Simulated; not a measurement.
# Angle-resolved view of the (100) face of bcc Ta (8-atom slab), part 3 of 5

Wanted: the bands by layer, the work function or ionisation potential, and valence spectra of the (100) face of bcc Ta (8-atom slab).

DFT, PBE, plane-wave PAW, default files, scalar-relativistic (the session's first sound run).

So far, work function, upper face (eV): step 3 (relaxation) 3.84.

**4. Bands by layer (continued)**

Shapes are the site's partial DOS without matrix elements, which overweights lines from ligand s bands. Intensity, Ta L-beta5 against emission energy less the core level's binding energy, zero at the Fermi level; read off at these points:

emission energy less the core level's binding energy (eV), intensity, Ta L-beta5 (% of the unpolarised maximum) and a bar from the least value:
```
    -9.47       12.1 
    -9.18       13.1 
    -8.88       14.2 #
    -8.57       15.4 #
    -8.28       16.7 ##
    -7.97       18.3 ##
    -7.67       20.0 ###
    -7.38       22.0 ###
    -7.08       24.2 ####
    -6.78       26.8 #####
    -6.58       28.7 ######
    -6.28       31.8 #######
    -5.97       35.3 ########
    -5.67       39.3 #########
    -5.38       43.7 ###########
    -5.08       48.5 ############
    -4.78       53.7 ##############
    -4.47       59.2 ################
    -4.17       65.0 ##################
    -3.88       70.8 ####################
    -3.58       76.5 ######################
    -3.27       81.9 ########################
    -2.98       87.0 ##########################
    -2.67       91.5 ###########################
    -2.38       95.2 ############################
    -2.08       98.0 #############################
    -1.77       99.6 ##############################
    -1.57      100.0 ##############################
    -1.48       99.9 ##############################
    -1.27       99.3 ##############################
    -0.97       97.1 #############################
    -0.68       93.4 ############################
    -0.38       88.4 ##########################
    -0.07       82.4 ########################
     0.03       80.2 #######################
     0.23       75.7 ######################
     0.53       68.8 ###################
     0.82       62.0 #################
     1.12       55.5 ###############
     1.43       49.5 #############
```

Sums over each group's atoms; left-over states aren't shared out by site. Site centres, by row:

| group | element | shell | occupied states | centre of occupied part (eV) | centre up to the window's top (eV) |
| --- | --- | --- | --- | --- | --- |
| layer 1 | Ta | 6s | 0.9938 | -3.319 | -2.791 |
| layer 1 | Ta | 5d | 3.851 | -1.703 | -0.8812 |
| layer 2 | Ta | 6s | 0.8217 | -4.212 | -3.863 |
| layer 2 | Ta | 5d | 4.062 | -2.005 | -1.641 |
| layer 3 | Ta | 6s | 0.8037 | -4.154 | -3.802 |
| layer 3 | Ta | 5d | 3.953 | -1.845 | -1.441 |
| middle | Ta | 6s | 1.648 | -3.958 | -3.749 |
| middle | Ta | 5d | 8.019 | -1.68 | -1.353 |
| other layers | Ta | 6s | 2.619 | -3.856 | -3.421 |
| other layers | Ta | 5d | 11.87 | -1.854 | -1.288 |

Window up to 1.1 eV. Shell moments, by row:

| element | shell | occupied states an atom | centre of occupied part (eV) | rms width of occupied part (eV) | centre up to the window's top (eV) | rms width up to the window's top (eV) |
| --- | --- | --- | --- | --- | --- | --- |
| Ta | 6s | 0.8608 | -3.88 | 1.84 | -3.496 | 2.162 |
| Ta | 6p* | 0.1644 | -1.688 | 1.544 | -0.8877 | 1.667 |
| Ta | 5d | 3.969 | -1.81 | 1.206 | -1.303 | 1.462 |

Shapes are the site's partial DOS without matrix elements, which overweights lines from ligand s bands. Emission peaks, by row:

| line | energy (eV) | height (%) |
| --- | --- | --- |
| Ta L-beta5 | -1.55 | 100 |

Recipe: projected DOS times atomic cross section and asymmetry factor (linear light, 10° from the polarisation), occupied states only, Fermi edge at 20 K, a Lorentzian width of 0.05 eV growing by 0.05 eV per eV of binding energy, and a resolution of 0.2 eV. Each atom is damped by exp[−depth/(λ cos θ)], θ = 0° from the normal, λ from the universal curve. The files freeze Ta 4f, so the spectra stop above those lines. Curves are cut 10 eV under the photon energy, above any shell that the free atom's threshold puts out of reach, or at the lower edge of the window: 9.5 eV at 21.2 eV, 9.5 eV at 100 eV, 9.5 eV at 1486.7 eV and 9.5 eV at 8047.8 eV. A star in tables and legends marks shells that hold the states left over by the projection (1.8 % of the filled ones), a stand-in for orbitals that the files don't project on. Matrix elements of the solid and inelastic losses aren't modelled, nor non-dipole terms, which matter above 3 keV.

How the area divides among the shells (%):

| shell | 21.2 eV | 100 eV | 1486.7 eV | 8047.8 eV |
| --- | --- | --- | --- | --- |
| Ta 6s | 0.0 | 2.8 | 4.7 | 17.3 |
| Ta 5d | 99.6 | 97.1 | 95.0 | 81.8 |

Cross sections used, in Mb an electron:

| shell | 21.2 eV | 100 eV | 1486.7 eV | 8047.8 eV |
| --- | --- | --- | --- | --- |
| Ta 6s | 0.025 | 0.0085 | 2.3e-4 | 1.1e-5 |
| Ta 5d | 5.2 | 0.059 | 0.0012 | 1.6e-5 |

Regions along c: top from 16.1 to 22.6 Å, middle from 11.5 to 14.0 Å.

States with weight above 0.08 nearest the zero at M of the zone, within the window kept, -7.7 to 1.4 eV (levels that the program groups as degenerate share a row):

| E (eV) | weight, total | weight, top | weight, middle |
| --- | --- | --- | --- |
| -3.52 | 2.00 | 0.65 | 0.04 |
| -2.43 | 2.00 | 0.60 | 0.61 |
| -1.70 | 2.00 | 0.37 | 0.20 |
| -1.69 | 2.00 | 0.16 | 0.61 |
| -1.52 | 2.00 | 0.44 | 0.35 |
| -1.50 | 2.00 | 0.69 | 0.25 |
| -1.32 | 2.00 | 0.80 | 0.09 |
| -0.91 | 2.00 | 0.61 | 0.46 |
| -0.18 | 2.00 | 0.46 | 0.25 |
| 0.86 | 2.00 | 0.26 | 0.74 |

States with weight above 0.08 nearest the zero at Γ of the zone, within the window kept, -7.7 to 1.4 eV (levels that the program groups as degenerate share a row):

| E (eV) | weight, total | weight, top | weight, middle |
| --- | --- | --- | --- |
| -0.39 | 1.00 | 0.19 | 0.23 |
| -0.02 | 1.00 | 0.49 | 0.00 |
| 0.01 | 1.00 | 0.48 | 0.00 |
| 0.61 | 2.00 | 0.51 | 0.12 |
| 0.62 | 2.00 | 0.19 | 0.58 |
| 0.63 | 1.00 | 0.34 | 0.10 |
| 0.71 | 1.00 | 0.42 | 0.01 |
| 0.73 | 2.00 | 0.75 | 0.23 |
| 0.92 | 2.00 | 0.69 | 0.14 |
| 1.27 | 1.00 | 0.29 | 0.30 |

States with weight above 0.08 nearest the zero at X of the zone, within the window kept, -7.7 to 1.4 eV (levels that the program groups as degenerate share a row):

| E (eV) | weight, total | weight, top | weight, middle |
| --- | --- | --- | --- |
| -3.73 | 2.00 | 0.17 | 0.94 |
| -3.40 | 2.00 | 0.89 | 0.06 |
| -1.46 | 2.00 | 0.51 | 0.37 |
| -1.32 | 2.00 | 0.62 | 0.24 |
| -1.14 | 2.00 | 0.68 | 0.05 |
| -0.97 | 2.00 | 0.57 | 0.15 |
| -0.27 | 2.00 | 0.48 | 0.63 |
| -0.25 | 2.00 | 0.49 | 0.75 |
| 0.64 | 2.00 | 0.39 | 0.48 |
| 0.90 | 2.00 | 0.37 | 0.31 |

The largest force component on a free atom is 0.057 eV/Å, a little over the usual target of 0.03 eV/Å. At the Fermi level the DOS is 8.06 states/eV a cell, and on the broadened curves Ta 5d holds 83 % of the total there.

**5. With spin–orbit coupling**

This step: DFT, PBE, plane-wave PAW, default files, with spin-orbit coupling.

Spin–orbit coupling splits and shifts levels of heavy atoms, so the bands are solved again with spinors.

Input file input.yaml:

```yaml
crystal:
  lattice:
    - [3.30256, 0.0, 0.0]
    - [0.0, 3.30256, 0.0]
    - [0.0, 0.0, 25.55896]
  atoms:
    - { symbol: Ta, position: [1.0, 1.0, 0.7220074805] }
    - { symbol: Ta, position: [0.5, 0.5, 0.6647114853] }
    - { symbol: Ta, position: [1.0, 1.0, 0.5992632354] }
    - { symbol: Ta, position: [0.5, 0.5, 0.532303349] }
    - { symbol: Ta, position: [1.0, 1.0, 0.467696651] }
    - { symbol: Ta, position: [0.5, 0.5, 0.4007367646] }
    - { symbol: Ta, position: [1.0, 1.0, 0.3352885147] }
    - { symbol: Ta, position: [0.5, 0.5, 0.2779925195] }
kpoints:
  mp_grid: { grid: [12, 12, 1] }
  band_path:
    path: [[0.5, 0.5, 0.0], [0.0, 0.0, 0.0], [0.5, 0.0, 0.0], [0.5, 0.5, 0.0]]
    npoints: 20
scf:
  occupations: { method: fermi_dirac, width: 0.05 }
  n_extra_bands: 16
hamiltonian:
  xc: pbe
  pseudopotentials: { kind: paw_fr }
output:
  forces: true
  write_potential: true
  volumetric_format: []
  fatbands: true
magnetization:
  noncollinear: true
  spin_orbit: true
```

Started as:

```bash
> dft run input.yaml --threads 4 --pin off --max-ram 8192MiB --backend cpu --events-out ev --progress --plain --runs-dir out
```

Numbers of over 12 decimals in the logs are rounded to 6 here.

What it wrote:

```text
[...]
non-collinear run that drives no moment, with spin-orbit: no starting moment large enough to seed its density (crystal.atoms[].spin), no starting occupations that ask for one, no magnetisation constraint and no magnetic field, so the semilocal B_xc is pinned to zero
Crystal: 8 atoms, lattice volume = 278.769 Å³
Basis set: ecut = 420 eV, 5549 PW (Γ), exchange–correlation on 48×48×360 points (8 copies of the dense FFT grid, shifted against one another)
Bands: 120, of which v1, the nominal top of the filled ones, is band 104 counted from 1 (103 counted from 0)
Symmetry: 16 space group operations + 16 with time reversal
[...]
k-points: 28 of 144
Projection manifold: j_resolved (fully-relativistic pseudo-atomic orbitals)
[...]
SCF iter   1: F=—  HF=-79641.046846 eV  |F-HF|=—  |Δ(HF+E_count)|=         —  Δρ=4.70e-2  dr2=9.54e1  dr2_m=0.00e0 (ungated)  ethr=3.10e-3  |M|=0.00e0 ∫|m|=0.00e0 μB  |m|>n=0.0e0 m-floor=0.0e0 τ_xc=0.0e0  β_m=1.00  ⟨swp⟩=9.3  Hψ=9482  notcnv=0  defer=32
[...]
spin=Noncollinear: LDOS preconditioning applied to the charge; magnetization (m_x, m_y, m_z) channels mix plain (no charge-response kernel on spin).
SCF iter   2: F=—  HF=-79656.302824 eV  |F-HF|=—  |Δ(HF+E_count)|=    1.53e1  Δρ=1.04e-1  dr2=1.34e3  dr2_m=0.00e0 (ungated)  ethr=3.10e-3  |M|=0.00e0 ∫|m|=0.00e0 μB  |m|>n=0.0e0 m-floor=0.0e0 τ_xc=0.0e0  β_m=0.36  ⟨swp⟩=14.0  Hψ=12753  notcnv=0  defer=126  recentre
[...]
SCF iter  13: F=-79635.097498 eV  HF=-79635.097498 eV  |F-HF|=3.93e-10  |Δ(HF+E_count)|=   3.71e-9  Δρ=8.98e-7  dr2=6.82e-9  dr2_m=0.00e0 (ungated)  ethr=9.62e-11  |M|=0.00e0 ∫|m|=0.00e0 μB  |m|>n=0.0e0 m-floor=0.0e0 τ_xc=0.0e0  ⟨swp⟩=25.2  Hψ=15264  notcnv=0
SCF 1 converged in 13 iterations: F = -79635.097498 eV  dr2 = 6.82e-9
[...]
SCF converged after 13 iterations
Magnetization: |M| = 0.0000 μB,  M = (+0.0000, +0.0000, +0.0000) μB
Absolute magnetization: 0.0000 μB (∫|m|)
  site 0: m = (+0.0000, +0.0000, +0.0000) μB, |m| = 0.0000 μB  (R = 1.14 Å)
  site 1: m = (+0.0000, +0.0000, +0.0000) μB, |m| = 0.0000 μB  (R = 1.14 Å)
  site 2: m = (+0.0000, +0.0000, +0.0000) μB, |m| = 0.0000 μB  (R = 1.18 Å)
  site 3: m = (+0.0000, +0.0000, +0.0000) μB, |m| = 0.0000 μB  (R = 1.18 Å)
  site 4: m = (+0.0000, +0.0000, +0.0000) μB, |m| = 0.0000 μB  (R = 1.18 Å)
  site 5: m = (+0.0000, +0.0000, +0.0000) μB, |m| = 0.0000 μB  (R = 1.18 Å)
  site 6: m = (+0.0000, +0.0000, +0.0000) μB, |m| = 0.0000 μB  (R = 1.14 Å)
  site 7: m = (+0.0000, +0.0000, +0.0000) μB, |m| = 0.0000 μB  (R = 1.14 Å)
Free energy (F): -79635.097498 eV
[...]
Internal energy: -79635.029250 eV  (E = F + TS)
E sigma→0 (E₀):  -79635.063374 eV
Entropy (-TS):   -0.068249 eV (-8.531 meV/atom)
Fermi energy:    7.970818 eV
[...]
--- Forces (eV/Å), atoms counted from 1 ---
  atom   1  Ta     0.00000000     0.00000000    -0.02027955
  atom   2  Ta    -0.00000000     0.00000000    -0.02484630
  atom   3  Ta     0.00000000     0.00000000     0.04221117
  atom   4  Ta     0.00000000     0.00000000    -0.13099652
  atom   5  Ta     0.00000000     0.00000000     0.13099652
  atom   6  Ta     0.00000000     0.00000000    -0.04221117
  atom   7  Ta     0.00000000     0.00000000     0.02484630
  atom   8  Ta     0.00000000     0.00000000     0.02027955
  max |Σ_I F_I| component: 6.94e-18 eV/Å
--- Band table (eV; the first three rows and the last of 28) ---
  k-point 0: bands = [... 100 lower, 8.5446, 8.5446, 8.5481, 8.5481, 8.7160, 8.7160, 8.7259, 8.7259, ... 12 higher]
  k-point 1: bands = [... 100 lower, 8.4333, 8.4333, 8.4547, 8.4547, 8.5130, 8.5130, 8.7103, 8.7103, ... 12 higher]
  k-point 2: bands = [... 100 lower, 8.1172, 8.1172, 8.2405, 8.2405, 8.4142, 8.4142, 8.5707, 8.5707, ... 12 higher]
  k-point 27: bands = [... 100 lower, 7.8008, 7.8008, 7.8008, 7.8008, 8.7845, 8.7845, 8.7845, 8.7845, ... 12 higher]
```

Run time: 5.2 min. Hardware: 4 threads of Arm Neoverse V2, shared host; peak memory 3 GiB.

Numbers from this step:

- free energy: -79635.0975 eV
- energy at zero smearing: -79635.0634 eV
- smearing term TS: 0.06825 eV
- Fermi energy: 7.971 eV
- work function, upper face: 3.847 eV
- work function, lower face: 3.847 eV

The electronic bands at the labelled points (eV, zero at the Fermi level; # counts the bands kept):

| point | #29 | #30 | #33 | #34 | #37 | #38 | #41 | #42 |
| --- | --- | --- | --- | --- | --- | --- | --- | --- |
| M | -1.23 | -1.23 | -0.84 | -0.84 | -0.17 | -0.17 | 0.81 | 0.81 |
| halfway | -1.25 | -1.25 | -0.99 | -0.99 | -0.79 | -0.79 | -0.53 | -0.53 |
| Γ | 0.01 | 0.01 | 0.50 | 0.50 | 0.57 | 0.57 | 0.74 | 0.74 |
| halfway | -0.64 | -0.64 | -0.52 | -0.52 | -0.20 | -0.20 | 0.24 | 0.24 |
| X | -0.95 | -0.95 | -0.30 | -0.30 | -0.21 | -0.21 | 0.61 | 0.61 |
| halfway | -0.88 | -0.88 | -0.76 | -0.76 | -0.43 | -0.43 | 0.04 | 0.04 |
| M | -1.23 | -1.23 | -0.84 | -0.84 | -0.17 | -0.17 | 0.81 | 0.81 |

The two runs compared:

| quantity | this run | base run | difference |
| --- | --- | --- | --- |
| work function, upper face (eV) | 3.8467 | 3.8415 | 0.00520 |
| work function, lower face (eV) | 3.8467 | 3.8415 | 0.00520 |

Of the bands kept, 16 cross the Fermi level on this path (spinor bands, one electron each).

[end of part 3 of 5]

[Logs are printed without paths, hosts, clocks, repeated set-up lines and the standing remarks that a program may print on its own settings, such as how far it seeks lower states.]

[Hosts, paths, dates, database ids (printed as entryN), source tags and the programs' standing remarks are cut or masked in the printed files.]

[Maps of the electrostatic potential energy from the program leave out the sawtooth potential of an applied field or a dipole correction, so their vacuum need not be flat; work functions include it.]
